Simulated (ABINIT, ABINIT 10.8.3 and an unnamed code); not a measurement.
# Do two plane-wave codes agree on CaGaSiH (P3m1)?

Aim: repeat a many-body step on CaGaSiH (P3m1) in a second program.

Program: ABINIT 10.8.3 and the unnamed code. Level of theory: LDA and many-body steps on it, plane waves. Results are calculated unless marked as measured.

### Step 1. Starting point

It takes space group P3m1 (No. 156, trigonal). The conventional cell has a = 4.091 Å, b = 4.091 Å, c = 4.763 Å, α = 90.00°, β = 90.00°, γ = 120.00°. Ca has 3 H at 2.39 Å and 3 Si at 3.14 Å and 3 Ga at 3.17 Å nearest. Nearest to Ga lie 1 H at 1.75 Å and 3 Si at 2.43 Å. Si has 3 Ga at 2.43 Å and 3 Ca at 3.14 Å nearest. Nearest to H lie 1 Ga at 1.75 Å and 3 Ca at 2.39 Å. Farther neighbours are not listed.

The cell and positions come from the Crystallography Open Database and are kept as given unless a step says otherwise.

### Step 2. Empty states on the mesh, 3×3×2 mesh, 142 bands

This step: ABINIT 10.8.3; DFT, LDA, plane waves, norm-conserving pseudopotentials.

The sums over transitions need many empty states on a uniform mesh; this step solves for them.

Input file run.abi:

```
acell 3*1.0 Angstrom
rprim 
  4.091099999987 0.000000000003 0.000000000000
  -2.045549999996 3.542996529410 0.000000000000
  0.000000000000 0.000000000000 4.762800000000
ntypat 4
znucl 20 31 14 1
natom 4
typat 1 2 3 4
xred 
  0.333333333333 0.666666666667 0.000000000000
  -0.000000000000 0.000000000000 0.556800000000
  0.666666666667 0.333333333333 0.433700000000
  -0.000000000000 0.000000000000 0.925000000000
pp_dirpath "pseudos"
pseudos "Ca.upf, Ga.upf, Si.upf, H.upf"
ecut 45
ngkpt 3 3 2
nshiftk 1
shiftk 0 0 0
kptopt 1
chksymbreak 0
iscf -2
irdden 1
istwfk *1
nband 142
nbdbuf 12
tolwfr 1e-09
nstep 60
prtvol 0
indata_prefix "in"
outdata_prefix "out"
tmpdata_prefix "tmp"
```

On the command line:

```
$ OMP_NUM_THREADS=1 mpirun -n 4 abinit run.abi > log
```

Numbers of over 12 decimals in the logs are rounded to 6 here.

Output:

```text
.Version 10.8.3 of ABINIT. v10.8.2 released Aug 2026.

 Symmetries : space group P3 m 1 (#156); Bravais hP (primitive hexag.)
[... echo of the input left out ...]
== DATASET  1 ==================================================================
-   mpi_nproc: 4, omp_nthreads: 1 (-1 if OMP is not activated)

--- !DatasetInfo
iteration_state: {dtset: 1, }
dimensions: {natom: 4, nkpt: 6, mband: 142, nsppol: 1, nspinor: 1, nspden: 1, mpw: 6732, }
cutoff_energies: {ecut:  45.0, pawecutdg:  -1.0, }
[...]
2.57838    2.60019    2.62537    2.65468    2.65468    2.67650    2.72143    2.73529
   2.73529    2.83155    2.84406    2.84406    2.87955    2.92582    2.92582    2.95875
   2.95875    2.97932    2.98620    2.98621    3.01512    3.03747
 prteigrs : prtvol=0 or 1, do not print more k-points.

== END DATASET(S) ==============================================================
================================================================================

 -outvars: echo values of variables after computation  --------
            nband         142
             nkpt           6
          spgroup         156
 [... the other variables as echoed above ...]

 Calculation completed.
```

Run time: 71 s. Hardware: 4 MPI ranks of Arm Neoverse V1, shared host; peak memory 0.4 GiB; 4.7 min of CPU time.

This step gave:

```
gap                                                           : 0.3078 eV
k of the valence top                                          : 0, 0, 0.5
k of the conduction bottom                                    : 0.3333, 0.3333, 0
least direct gap                                              : 1.210 eV
k points computed                                             : 6
lowest point of the top converged band, above the valence top : 68.0701 eV
```

On this mesh the gap is 0.308 eV.

The density comes from a self-consistent run that is not shown.

### Step 3. Screening, 3×3×2 mesh, 63 bands, screening to 114.3 eV

The RPA dielectric matrix is built and inverted for each q.

This step: RPA screening on LDA, plane waves, norm-conserving pseudopotentials.

Changes to run.abi since step 2:

```diff
@@ -22,10 +22,11 @@
 chksymbreak 0
-iscf -2
-irdden 1
 istwfk *1
-nband 142
-nbdbuf 12
-tolwfr 1e-09
-nstep 60
-prtvol 0
+occopt 1
+irdwfk 1
+optdriver 3
+nband 63
+ecuteps 4.2
+inclvkb 2
+awtr 1
+symchi 1
 indata_prefix "in"
```

Output:

```text
.Version 10.8.3 of ABINIT. v10.8.2 released Aug 2026.

 Symmetries : space group P3 m 1 (#156); Bravais hP (primitive hexag.)
[... echo of the input left out ...]
== DATASET  1 ==================================================================
-   mpi_nproc: 4, omp_nthreads: 1 (-1 if OMP is not activated)

--- !DatasetInfo
iteration_state: {dtset: 1, }
dimensions: {natom: 4, nkpt: 6, mband: 63, nsppol: 1, nspinor: 1, nspden: 1, mpw: 6732, }
cutoff_energies: {ecut:  45.0, pawecutdg:  -1.0, }
electrons: {nelect:   3.60000000E+01, charge:   0.00000000E+00, occopt:   1.00000000E+00, tsmear:   1.00000000E-02, }

 SCREENING: Calculation of the susceptibility and dielectric matrices

 Based on a program developped by R.W. Godby, V. Olevano, G. Onida, and L. Reining.
 Incorporated in ABINIT by V. Olevano, G.-M. Rignanese, and M. Torrent.
.Using double precision arithmetic ; gwpc =  8

[... cell and pseudopotentials left out ...]
--------------------------------------------------------------------------------

 ==== K-mesh for the wavefunctions ====
 Number of points in the irreducible wedge :     6
[... list of points left out ...]
 Together with  6 symmetry operations and time-reversal symmetry
 yields    18 points in the full Brillouin Zone.

 ==== Q-mesh for the screening function ====
 Number of points in the irreducible wedge :     6
[... list of points left out ...]
 Together with  6 symmetry operations and time-reversal symmetry
 yields    18 points in the full Brillouin Zone.

 setmesh: FFT mesh size selected  =    27x   27x   36
          total number of points  =        26244

 vcoul_init : cutoff-mode = AUXILIARY_FUNCTION
 q-points for optical limit:   1
     1)      0.000010    0.000020    0.000030

- screening: taking advantage of time-reversal symmetry
- Maximum band index for partially occupied states nbvw = 18
- Remaining bands to be divided among processors   nbcw = 45
- Number of bands treated by each node ~11

 Number of electrons calculated from density =   36.0000; Expected =   36.0000
 average of density, n =  0.077274
 r_s =    1.4564
 omega_plasma =   26.8146 [eV]

 calculating chi0 at frequencies [eV] :
  1    0.000000E+00    0.000000E+00
  2    0.000000E+00    2.681464E+01

--------------------------------------------------------------------------------
  q-point number  1        q = ( 0.000000, 0.000000, 0.000000) [r.l.u.]
--------------------------------------------------------------------------------
[... chi0 elements left out ...]
 For q-point:  0.000010 0.000020 0.000030
  dielectric constant =  35.7124
  dielectric constant without local fields =  39.6962

  Average fulfillment of the sum rule on Im[epsilon] for q-point    1 :     34.71  [%]
[... wings left out ...]
  q-point number  2        q = ( 0.333333, 0.000000, 0.000000) [r.l.u.]
--------------------------------------------------------------------------------
[... chi0 elements left out ...]
  Average fulfillment of the sum rule on Im[epsilon] for q-point    2 :     40.11  [%]

 [... 4 further q-points ...]
```

Elapsed: 14 s, on 4 MPI ranks; peak memory 0.76 GiB; 58 s of CPU time.

Numbers from this step:

- ε∞ with local fields, on this mesh, along the program's q direction: 35.71
- the same without local fields: 39.70
- plasma frequency: 26.81 eV
- plane waves in the screening matrix: 201

Local fields lower ε∞ by 10 %. On a Γ-centred mesh this coarse the value itself is usually too large, while a short band sum pulls it down.

### Step 4. ABINIT, norm-conserving, Godby-Needs plasmon pole

The self-energy is evaluated for the states that the input lists, and the levels follow from it, in one-shot runs by the linearised quasiparticle equation.

This step: G0W0 on LDA, plane waves, norm-conserving pseudopotentials.

Changes to run.abi since step 3:

```diff
@@ -25,8 +25,19 @@
 irdwfk 1
-optdriver 3
+optdriver 4
 nband 63
+gwcalctyp 0
+ecutsigx 45
+symsigma 1
+nkptgw 3
+kptgw 
+  0.0000000000 0.0000000000 0.5000000000
+  0.3333333333 0.3333333333 0.0000000000
+  0.0000000000 0.0000000000 0.0000000000
+bdgw 
+  16 21
+  17 20
+  17 21
 ecuteps 4.2
-inclvkb 2
-awtr 1
-symchi 1
+irdscr 1
+ppmodel 1
 indata_prefix "in"
```

Output:

```text
.Version 10.8.3 of ABINIT. v10.8.2 released Aug 2026.

 Symmetries : space group P3 m 1 (#156); Bravais hP (primitive hexag.)
[... echo of the input left out ...]
== DATASET  1 ==================================================================
-   mpi_nproc: 4, omp_nthreads: 1 (-1 if OMP is not activated)

--- !DatasetInfo
iteration_state: {dtset: 1, }
dimensions: {natom: 4, nkpt: 6, mband: 63, nsppol: 1, nspinor: 1, nspden: 1, mpw: 6732, }
cutoff_energies: {ecut:  45.0, pawecutdg:  -1.0, }
electrons: {nelect:   3.60000000E+01, charge:   0.00000000E+00, occopt:   1.00000000E+00, tsmear:   1.00000000E-02, }

 SIGMA: Calculation of the GW corrections

 Based on a program developped by R.W. Godby, V. Olevano, G. Onida, and L. Reining.
 Incorporated in ABINIT by V. Olevano, G.-M. Rignanese, and M. Torrent.
.Using double precision arithmetic ; gwpc =  8

[... cell and pseudopotentials left out ...]
--------------------------------------------------------------------------------

 ==== K-mesh for the wavefunctions ====
 Number of points in the irreducible wedge :     6
[... list of points left out ...]
 Together with  6 symmetry operations and time-reversal symmetry
 yields    18 points in the full Brillouin Zone.

 ==== Q-mesh for screening function ====
 Number of points in the irreducible wedge :     6
[... list of points left out ...]
 Together with  6 symmetry operations and time-reversal symmetry
 yields    18 points in the full Brillouin Zone.

 vcoul_init : cutoff-mode = AUXILIARY_FUNCTION
 q-points for optical limit:   1
     1)      0.000010    0.000020    0.000030
 setmesh: FFT mesh size selected  =    45x   45x   60
          total number of points  =       121500

 Number of electrons calculated from density =   36.0000; Expected =   36.0000
 average of density, n =  0.077274
 r_s =    1.4564
 omega_plasma =   26.8146 [eV]

 === KS Band Gaps ===
  >>>> For spin  1
   Minimum direct gap =   1.2101 [eV], located at k-point      :   0.0000  0.0000  0.5000
   Fundamental gap    =   0.3078 [eV], Top of valence bands at :   0.0000  0.0000  0.5000
                                       Bottom of conduction at :   0.3333  0.3333  0.0000
 SIGMA fundamental parameters:
 PLASMON POLE MODEL  1
 number of plane-waves for SigmaX                 6717
 number of plane-waves for SigmaC and W            201
 number of plane-waves for wavefunctions          6717
 number of bands                                    63
 number of independent spin polarizations            1
 number of spinorial components                      1
 number of k-points in IBZ                           6
 number of q-points in IBZ                           6
 number of symmetry operations                       6
 number of k-points in BZ                           18
 number of q-points in BZ                           18
 number of frequencies for dSigma/dE                 9
 frequency step for dSigma/dE [eV]                0.25
 number of omega for Sigma on real axis              0
 max omega for Sigma on real axis  [eV]           0.00
 zcut for avoiding poles [eV]                     0.10

 EPSILON^-1 parameters (SCR file):
 dimension of the eps^-1 matrix on file            201
 dimension of the eps^-1 matrix used               201
 number of plane-waves for wavefunctions          6717
 number of bands                                    63
 number of q-points in IBZ                           6
 number of frequencies                               2
 number of real frequencies                          1
 number of imag frequencies                          1

 matrix elements of self-energy operator (all in [eV])

 Perturbative Calculation

--- !SelfEnergy_ee
iteration_state: {dtset: 1, }
kpoint     : [   0.000,    0.000,    0.500, ]
spin       : 1
KS_gap     :    1.210
QP_gap     :    2.057
Delta_QP_KS:    0.847
data: !SigmaeeData |
     Band     E0 <VxcDFT>   SigX SigC(E0)      Z dSigC/dE  Sig(E)    E-E0       E
       16   5.770 -11.950 -13.342   1.458   0.777  -0.287 -11.899   0.051   5.822
       17   5.770 -11.950 -13.342   1.458   0.777  -0.287 -11.899   0.051   5.822
       18   6.122 -11.190 -12.229   1.029   0.775  -0.290 -11.197  -0.008   6.114
       19   7.332 -12.465  -7.466  -3.919   0.777  -0.286 -11.625   0.839   8.171
       20   7.379 -12.147  -6.988  -3.805   0.784  -0.276 -11.085   1.062   8.441
       21   7.379 -12.147  -6.988  -3.805   0.784  -0.276 -11.085   1.062   8.441

--- !SelfEnergy_ee
iteration_state: {dtset: 1, }
kpoint     : [   0.333,    0.333,    0.000, ]
spin       : 1
KS_gap     :    1.331
QP_gap     :    2.029
Delta_QP_KS:    0.698
data: !SigmaeeData |
     Band     E0 <VxcDFT>   SigX SigC(E0)      Z dSigC/dE  Sig(E)    E-E0       E
[...]
--- !SelfEnergy_ee
iteration_state: {dtset: 1, }
kpoint     : [   0.000,    0.000,    0.000, ]
spin       : 1
KS_gap     :    1.808
QP_gap     :    2.318
Delta_QP_KS:    0.510
data: !SigmaeeData |
     Band     E0 <VxcDFT>   SigX SigC(E0)      Z dSigC/dE  Sig(E)    E-E0       E
[...]
19   7.015 -11.327  -6.741  -3.724   0.781  -0.281 -10.654   0.673   7.689
       20   8.904 -11.262  -6.289  -4.067   0.779  -0.283 -10.556   0.706   9.610
       21   8.904 -11.262  -6.289  -4.067   0.779  -0.283 -10.556   0.706   9.610

== END DATASET(S) ==============================================================
================================================================================

 -outvars: echo values of variables after computation  --------
           etotal      0.0000000000E+00
            nband          63
             nkpt           6
          spgroup         156
 [... the other variables as echoed above ...]

 Calculation completed.
```

Wall time 8.3 s (4 MPI ranks); peak memory 0.63 GiB.

This step gave:

```
G0W0 gap on the points computed              : 1.100 eV
starting gap on the mesh                     : 0.3078 eV
k of the valence top                         : 0, 0, 0.5
k of the conduction bottom                   : 0.3333, 0.3333, 0
Z at the valence top                         : 0.775
Z at the conduction bottom                   : 0.787
least direct G0W0 gap on the computed points : 2.029 eV
```

The gap on the mesh goes from 0.31 eV to 1.10 eV, a correction of +0.79 eV.

[end of part 1 of 2]

[Paths, hosts, dates, memory and timing lines, banners, echoed tables and standing remarks are left out of the program output.]

[Logs are printed without paths, hosts, clocks, repeated set-up lines and the standing remarks that a program may print on its own settings, such as how far it seeks lower states.]

[Runs of the session that timed out or met a known fault of the program may be left out.]

[Hosts, paths, dates, database ids (printed as entryN), source tags and the programs' standing remarks are cut or masked in the printed files.]

[G0W0 gaps are taken among the corrected bands and points alone; a level outside them can change the order at an edge.]

[Where the unnamed code stands beside ABINIT at settings called matched, ABINIT's density can come from a denser mesh and the files from another edition; pairs whose starting gaps differed by over 0.03 eV were left out, so agreement reads better than it is.]
